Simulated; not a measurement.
# AlN (F-43m): modes against biaxial strain in the (001) plane

Wanted: the shifts of the zone-centre modes of AlN (F-43m) with strain.

Method: DFT LDA, scalar-relativistic, plane waves, PAW; PAW set soft_1.

Report form: the programs' logs are mostly left out.

### 1. The starting structure

It takes space group F-43m (No. 216, cubic). Conventional cell: a = 4.368 Å, b = 4.368 Å, c = 4.368 Å, α = 90.00°, β = 90.00°, γ = 90.00°. Nearest to N lie 4 Al at 1.89 Å. Nearest to Al lie 4 N at 1.89 Å. Farther neighbours and most contacts between anions are not listed.

As a file:

```cif
data_structure
_symmetry_space_group_name_H-M 'F-43m'
_symmetry_Int_Tables_number 216
_cell_length_a 4.3680
_cell_length_b 4.3680
_cell_length_c 4.3680
_cell_angle_alpha 90.000
_cell_angle_beta 90.000
_cell_angle_gamma 90.000
_cell_volume 83.34
loop_
_atom_site_label
_atom_site_type_symbol
_atom_site_symmetry_multiplicity
_atom_site_Wyckoff_symbol
_atom_site_fract_x
_atom_site_fract_y
_atom_site_fract_z
_atom_site_occupancy
N1 N 4 d 0.25000 0.25000 0.75000 1
Al1 Al 4 a 0.00000 0.00000 0.00000 1
```

### 2. Relaxation

The cell and atoms are relaxed, since residual forces and stress would shift the frequencies.

The input, input.yaml:

```yaml
crystal:
  lattice:
    - [0.0, 2.1839935596, 2.1839935596]
    - [2.1839935596, 0.0, 2.1839935596]
    - [2.1839935596, 2.1839935596, 0.0]
  atoms:
    - { symbol: "N", position: [0.25, 0.25, 0.25] }
    - { symbol: Al, position: [0.0, 0.0, 0.0] }
kpoints:
  mp_grid: { grid: [10, 10, 10] }
hamiltonian:
  xc: lda
  pseudopotentials: { kind: paw, paw: { folder: soft_1 }, xc_functional: pbe }
scf:
  occupations: { method: gaussian, width: 0.02 }
output:
  forces: true
  stress: true
  eigenvalues: true
  write_density: true
  write_potential: true
  elf: true
  volumetric_format: npy
relax:
  adjacent_minimum: "off"
  f_tol: 0.005
  max_steps: 80
  cell: { stress_tol: 0.05 }
```

Started as:

```
dft run input.yaml --threads 4 --pin off --max-ram 10240MiB --backend cpu --events-out ev --progress --plain --runs-dir out
```

The job ended after 0.99 s (4 threads of Intel Xeon Platinum 8559C (Emerald Rapids), shared host; peak memory 0.36 GiB; 3.1 s of CPU time).

Relaxation path:

```
step  energy less that of the first step (eV)  largest force component (eV/Å)  pressure (GPa)  volume (Å³)
   1                                   0.0000                          0.0000           -3.62        20.83
   2                                  -0.0035                          0.0000           -1.82        20.65
   3                                  -0.0050                          0.0000            0.05        20.47
  4*                                  -0.0042                          0.0000           -0.03        20.47
```

Relaxation steps marked * repeat the geometry before them on a plane-wave basis chosen anew for their cell, so energy and pressure can jump there.

Forces are held to the 24 operations that the run works with; a distortion that breaks them can't arise in this run.

```
conventional cell, symmetrised  before  after  change
                         a (Å)   4.368  4.342  -0.6 %
                         b (Å)   4.368  4.342  -0.6 %
                         c (Å)   4.368  4.342  -0.6 %
              volume (Å³/atom)   10.42  10.23  -1.8 %
```

The relaxed structure:

```cif
data_structure
_symmetry_space_group_name_H-M 'P 1'
_symmetry_Int_Tables_number 1
_cell_length_a 3.0705
_cell_length_b 3.0705
_cell_length_c 3.0705
_cell_angle_alpha 60.000
_cell_angle_beta 60.000
_cell_angle_gamma 60.000
_cell_volume 20.47
loop_
_atom_site_label
_atom_site_type_symbol
_atom_site_fract_x
_atom_site_fract_y
_atom_site_fract_z
_atom_site_occupancy
N1 N 0.25000 0.25000 0.25000 1
Al2 Al 0.00000 0.00000 0.00000 1
```

This step gave:

```yaml
pressure: -0.03001 GPa
gap_on_the_k_mesh: 3.250 eV
volume_per_atom: 10.23 Å³
```

Electrostatic potential energy in the ac plane of a cell with a along [110], b along [-110] and c along [001] of the cube at fractional y = 0.500, with atoms of N and Al within 0.2 Å of it. With pseudopotentials it is smooth inside the atoms' cores, unlike the true potential.

Values in eV, 7 rows by 16 columns, each cell a mean:
```
 10  10  11  12  12  11  11  10  10  10  11  12  12  11  11  10
 10   9   8   6   5   7   9   9  10   9   8   6   5   7   9   9
  9   5  -4  -3  -1  -5   2   8   9   5  -4  -3  -1  -5   2   8
  7   3  -6   9  12  -1  -3   6   7   3  -6   9  12  -1  -3   6
-28 -12  -1  -4  -3  -2  -4 -24 -28 -12  -1  -4  -3  -2  -4 -24
-35 -16   7   9   9   9  -3 -30 -35 -16   7   9   9   9  -3 -30
  3   8  11  12  12  12  10   5   3   8  11  12  12  12  10   5
```
Columns run along a (6.1 Å; values clipped at the 3rd and 97th percentile), rows up along c (4.3 Å), edges of the conventional cell, whose origin can differ from the input's. Atoms in or near the plane, at fractional coordinates: N at (0.50, 0.25), N at (0.00, 0.25), Al at (0.75, 0.50), Al at (0.25, 0.50).

ELF in the ac plane of a cell with a along [110], b along [-110] and c along [001] of the cube at fractional y = 0.500, with atoms of N and Al within 0.2 Å of it. It is the smooth field of the valence electrons, not physical close to the nuclei.

Values, 7 rows by 16 columns, each cell a mean:
```
0.25 0.15 0.07 0.06 0.06 0.06 0.11 0.22 0.25 0.15 0.07 0.06 0.06 0.06 0.11 0.22
0.06 0.09 0.13 0.16 0.16 0.14 0.10 0.07 0.06 0.09 0.13 0.16 0.16 0.14 0.10 0.07
0.17 0.16 0.10 0.07 0.07 0.08 0.14 0.17 0.17 0.16 0.10 0.07 0.07 0.08 0.14 0.17
0.68 0.65 0.37 0.06 0.07 0.19 0.58 0.68 0.68 0.65 0.37 0.06 0.07 0.19 0.58 0.68
0.57 0.81 0.80 0.34 0.16 0.67 0.85 0.68 0.57 0.81 0.80 0.34 0.16 0.67 0.85 0.68
0.43 0.73 0.68 0.30 0.18 0.55 0.76 0.56 0.43 0.73 0.68 0.30 0.18 0.55 0.76 0.56
0.74 0.61 0.32 0.08 0.05 0.20 0.50 0.71 0.74 0.61 0.32 0.08 0.05 0.20 0.50 0.71
```
Columns run along a (6.1 Å), rows up along c (4.3 Å), edges of the conventional cell, whose origin can differ from the input's. Atoms in or near the plane, at fractional coordinates: N at (0.50, 0.25), N at (0.00, 0.25), Al at (0.75, 0.50), Al at (0.25, 0.50).

Valence density in the ac plane of a cell with a along [110], b along [-110] and c along [001] of the cube at fractional y = 0.500, with atoms of N and Al within 0.2 Å of it. It is the smooth field of the valence electrons, not physical close to the nuclei.

Ten even steps from '_' (0.1 e/Å³) to '@' (3.5 e/Å³), each cell a mean:
```
__________________________________
__________________________________
__________________________________
__________________________________
__________________________________
__________________________________
::..________....::::..________..::
##==..______..==##**::..____..--**
@@##::______::##@@@@==..____..==@@
@@++..______..++@@%%--______..--%%
==::__________::==--..________..--
..______________....____________..
```
Columns run along a (6.1 Å), rows up along c (4.3 Å), edges of the conventional cell, whose origin can differ from the input's. Atoms in or near the plane, at fractional coordinates: N at (0.50, 0.25), N at (0.00, 0.25), Al at (0.75, 0.50), Al at (0.25, 0.50).

In this step the volume went from 10.42 to 10.23 Å³/atom.

### 3. Tight relaxation

Phonons need small forces and stress, so the relaxation is finished with tight tolerances on 12×12×12 k points.

The input, input.yaml:

```yaml
crystal:
  lattice:
    - [0.0, 2.1711512261, 2.1711512261]
    - [2.1711512261, 0.0, 2.1711512261]
    - [2.1711512261, 2.1711512261, 0.0]
  atoms:
    - { symbol: "N", position: [0.25, 0.25, 0.25] }
    - { symbol: Al, position: [0.0, 0.0, 0.0] }
kpoints:
  mp_grid: { grid: [12, 12, 12] }
hamiltonian:
  xc: lda
  pseudopotentials: { kind: paw, paw: { folder: soft_1 }, xc_functional: pbe }
scf:
  occupations: { method: fixed }
output:
  forces: true
  stress: true
  eigenvalues: true
relax:
  adjacent_minimum: "off"
  f_tol: 0.001
  max_steps: 60
  cell: { stress_tol: 0.01 }
```

It took 1.1 s on 4 threads; peak memory 0.36 GiB.

Little changed from the start: no atom moved by 0.005 Å and no cell edge by 0.1 %.

This step gave:

| Quantity | Value |
| --- | --- |
| pressure | 8.80e-4 GPa |

The forces vanish by symmetry and the pressure is 0.001 GPa, within the tolerances set. The cell now holds 10.23 Å³/atom.

### 4. Zone-centre response at rest

The modes at rest are the reference of the series, and the response to a field gives the dielectric tensor and the Born charges.

input.yaml, the sections that differ from step 3:

```yaml
crystal:
  lattice:
    - [0.0, 2.1710445665, 2.1710445665]
    - [2.1710445665, 0.0, 2.1710445665]
    - [2.1710445665, 2.1710445665, 0.0]
  atoms:
    - { symbol: "N", position: [0.25, 0.25, 0.25] }
    - { symbol: Al, position: [0.0, 0.0, 0.0] }
output:
  eigenvalues: true
phonons:
  method: dfpt
  dielectric: true
  rigid_motions: translations
# kpoints, hamiltonian, scf: as in step 3
# relax: removed
```

It took 3.4 s on 4 threads; peak memory 0.49 GiB.

This step gave:

```
sum-rule residual before enforcement                    : 6.75e-5 eV/Å²
miss of the charge sum rule                             : 8.09e-6 e
point group                                             : -43m
highest optical mode at the zone centre (no LO-TO term) : 665.0 cm⁻¹
lowest optical zone-centre mode                         : 665.0 cm⁻¹
mean high-frequency dielectric constant                 : 4.539
largest Born charge (third of the trace)                : -2.544 e
mean static dielectric constant                         : 8.357
top of the zone-centre spectrum with the field          : 902.3 cm⁻¹
```

Without the LO-TO term. Patterns of degenerate modes are one choice out of their space. Modes at Γ, with each element's share of the kinetic energy:

| mode | frequency (cm⁻¹) | symmetry | N % | Al % |
| --- | --- | --- | --- | --- |
| 1 | 0.0 | acoustic | 34 | 66 |
| 2 | 0.0 | acoustic | 34 | 66 |
| 3 | 0.0 | acoustic | 34 | 66 |
| 4 | 665.0 | T2 | 66 | 34 |
| 5 | 665.0 | T2 | 66 | 34 |
| 6 | 665.0 | T2 | 66 | 34 |

Displacements in mode 6 (665.0 cm⁻¹), the largest set to 1:
```
N1   0.00  1.00 -0.06
Al2  0.00 -0.52  0.03
```

Optical modes at the zone centre, without and with the macroscopic field of the longitudinal modes; each column is sorted by frequency, so a row need not hold one and the same mode. Modes with and without the field, by row:

```csv
rank among optical modes,no field (cm⁻¹),"q along (1, 0, 0) (cm⁻¹)"
1,665,665
2,665,665
3,665,902.3
```

Born charge (rows field, columns displacement) (e), principal values of the symmetric part by kind of site:

| atom | atoms with these values | low | middle | high | mean |
| --- | --- | --- | --- | --- | --- |
| N1 | 1 | -2.54 | -2.54 | -2.54 | -2.54 |
| Al2 | 1 | 2.54 | 2.54 | 2.54 | 2.54 |

In full for N1:

```
-2.54  0.00  0.00
 0.00 -2.54  0.00
 0.00  0.00 -2.54
```

High-frequency dielectric tensor:

```
4.54 0.00 0.00
0.00 4.54 0.00
0.00 0.00 4.54
```

Static dielectric tensor (ions relaxed, fixed cell):

```
8.36 0.00 0.00
0.00 8.36 0.00
0.00 0.00 8.36
```

Transverse modes. Lines of the infrared spectrum (strongest = 100):

| position (cm⁻¹) | label | relative intensity |
| --- | --- | --- |
| 665 | T2 | 100 |

Before it was imposed, the acoustic sum rule was missed by 6.7e-5 eV/Å² and the charge sum rule by 8.1e-6 e. Small misses are needed for a sound result but don't prove that mesh and cutoff are converged. The lowest optical mode is real, 665 cm⁻¹.

### 5. Relaxation of a member: biaxial strain of +4 % in the (001) plane

The cell takes a biaxial strain of +4 % in the (001) plane. The strained lengths are held, while the rest of the cell and the atoms relax.

input.yaml, the sections that differ from step 4:

```yaml
crystal:
  lattice:
    - [0.0, 2.2578863493, 2.093008289]
    - [2.2578863493, 0.0, 2.093008289]
    - [2.2578863493, 2.2578863493, 0.0]
  atoms:
    - { symbol: "N", position: [0.25, 0.25, 0.25] }
    - { symbol: Al, position: [0.0, 0.0, 0.0] }
  conventional_axes: [[-1, 1, 1], [1, -1, 1], [1, 1, -1]]
output:
  forces: true
  stress: true
  eigenvalues: true
relax:
  adjacent_minimum: "off"
  f_tol: 0.001
  max_steps: 60
  cell: { stress_tol: 0.01, fix: [a, b, gamma] }
# kpoints, hamiltonian, scf: as in step 4
# phonons: removed
```

Elapsed: 3.9 s, on 4 threads; peak memory 0.39 GiB.

Relaxation path:

```csv
step,energy less that of the first step (eV),largest force component (eV/Å),pressure (GPa),volume (Å³)
1,0.0000,0.0000,-8.56,21.34
2,-0.0023,0.0000,-7.44,21.20
3,-0.0033,0.0000,-6.24,21.05
4*,-0.0028,0.0000,-6.29,21.05
5,-0.0028,0.0000,-6.22,21.05
6*,-0.0028,0.0000,-6.22,21.05
```

Relaxation steps marked * repeat the geometry before them on a plane-wave basis chosen anew for their cell, so energy and pressure can jump there.

The run keeps the 8 symmetry operations that it works with, so distortions that break them were not tested.

```csv
"conventional cell, symmetrised",before,after,change
a (Å),3.193,3.193,+0.0 %
b (Å),3.193,3.193,+0.0 %
c (Å),4.186,4.128,-1.4 %
volume (Å³/atom),10.67,10.52,-1.4 %
```

The relaxed structure:

```xyz
2
Lattice="0.0000 2.2579 2.0640 2.2579 0.0000 2.0640 2.2579 2.2579 0.0000" Properties=species:S:1:pos:R:3 pbc="T T T"
N     1.1289    1.1289    1.0320
Al    0.0000    0.0000    0.0000
```

This step gave:

```yaml
pressure: -6.221 GPa
gap_on_the_k_mesh: 2.819 eV
volume_per_atom: 10.52 Å³
```

The forces vanish by symmetry.

The cell shrank by 1.4 % in volume.

### 6. Zone-centre modes of the member: biaxial strain of +4 % in the (001) plane

The zone-centre modes follow for biaxial strain of +4 % in the (001) plane, with the response to a field.

input.yaml, the sections that differ from step 5:

```yaml
crystal:
  lattice:
    - [0.0, 2.2578863493, 2.0640320828]
    - [2.2578863493, 0.0, 2.0640320828]
    - [2.2578863493, 2.2578863493, 0.0]
  atoms:
    - { symbol: "N", position: [0.25, 0.25, 0.25] }
    - { symbol: Al, position: [0.0, 0.0, 0.0] }
output:
  eigenvalues: true
phonons:
  method: dfpt
  dielectric: true
  rigid_motions: translations
# kpoints, hamiltonian, scf: as in step 5
# relax: removed
```

Elapsed: 15 s, on 4 threads; peak memory 0.79 GiB; 52 s of CPU time.

Numbers from this step:

```yaml
sum_rule_residual_before_enforcement: 6.47e-5 eV/Å²
miss_of_the_charge_sum_rule: 8.59e-6 e
point_group: -42m
highest_optical_mode_at_the_zone_centre_no_lo_to_term: 643.8 cm⁻¹
lowest_optical_zone_centre_mode: 603.3 cm⁻¹
mean_high_frequency_dielectric_constant: 4.630
largest_born_charge_third_of_the_trace: -2.567 e
mean_static_dielectric_constant: 8.841
top_of_the_zone_centre_spectrum_with_the_field: 884.7 cm⁻¹
```

Without the LO-TO term. Patterns of degenerate modes are one choice out of their space. The modes at Γ (shares of kinetic energy by element, %):

```csv
mode,frequency (cm⁻¹),symmetry,N %,Al %
1,0.0,acoustic,34,66
2,0.0,acoustic,34,66
3,0.0,acoustic,34,66
4,603.3,B2,66,34
5,643.8,E,66,34
6,643.8,E,66,34
```

Displacements in mode 4 (603.3 cm⁻¹), the largest set to 1:
```
N1   0.00  0.00  1.00
Al2  0.00  0.00 -0.52
```

Displacements in mode 5 (643.8 cm⁻¹), the largest set to 1:
```
N1   0.00  1.00  0.00
Al2  0.00 -0.52  0.00
```

Transverse modes. Lines of the infrared spectrum (strongest = 100):

```
position (cm⁻¹)  label  relative intensity
            603     B2                  48
            644      E                 100
```

Without the LO-TO term the lowest optical mode is real, 603 cm⁻¹, and the highest lies at 643.8 cm⁻¹.

Between step 4 and this run (strain 4 %) the value for the highest optical mode at the zone centre (no LO-TO term) moves from 665 cm⁻¹ to 644 cm⁻¹ (-3 %).

### 7. Relaxation of a member: biaxial strain of -4 % in the (001) plane

The cell takes a biaxial strain of -4 % in the (001) plane. The strained lengths are held, while the rest of the cell and the atoms relax.

input.yaml, the sections that differ from step 6:

```yaml
crystal:
  lattice:
    - [0.0, 2.0842027838, 2.2378620035]
    - [2.0842027838, 0.0, 2.2378620035]
    - [2.0842027838, 2.0842027838, 0.0]
  atoms:
    - { symbol: "N", position: [0.25, 0.25, 0.25] }
    - { symbol: Al, position: [0.0, 0.0, 0.0] }
  conventional_axes: [[-1, 1, 1], [1, -1, 1], [1, 1, -1]]
output:
  forces: true
  stress: true
  eigenvalues: true
relax:
  adjacent_minimum: "off"
  f_tol: 0.001
  max_steps: 60
  cell: { stress_tol: 0.01, fix: [a, b, gamma] }
# kpoints, hamiltonian, scf: as in step 6
# phonons: removed
```

Elapsed: 3.5 s, on 4 threads; peak memory 0.38 GiB.

(Continued in part 2 of 2.)

[Logs are printed without paths, hosts, clocks, repeated set-up lines and the standing remarks that a program may print on its own settings, such as how far it seeks lower states.]

[Hosts, paths, dates, database ids (printed as entryN), source tags and the programs' standing remarks are cut or masked in the printed files.]
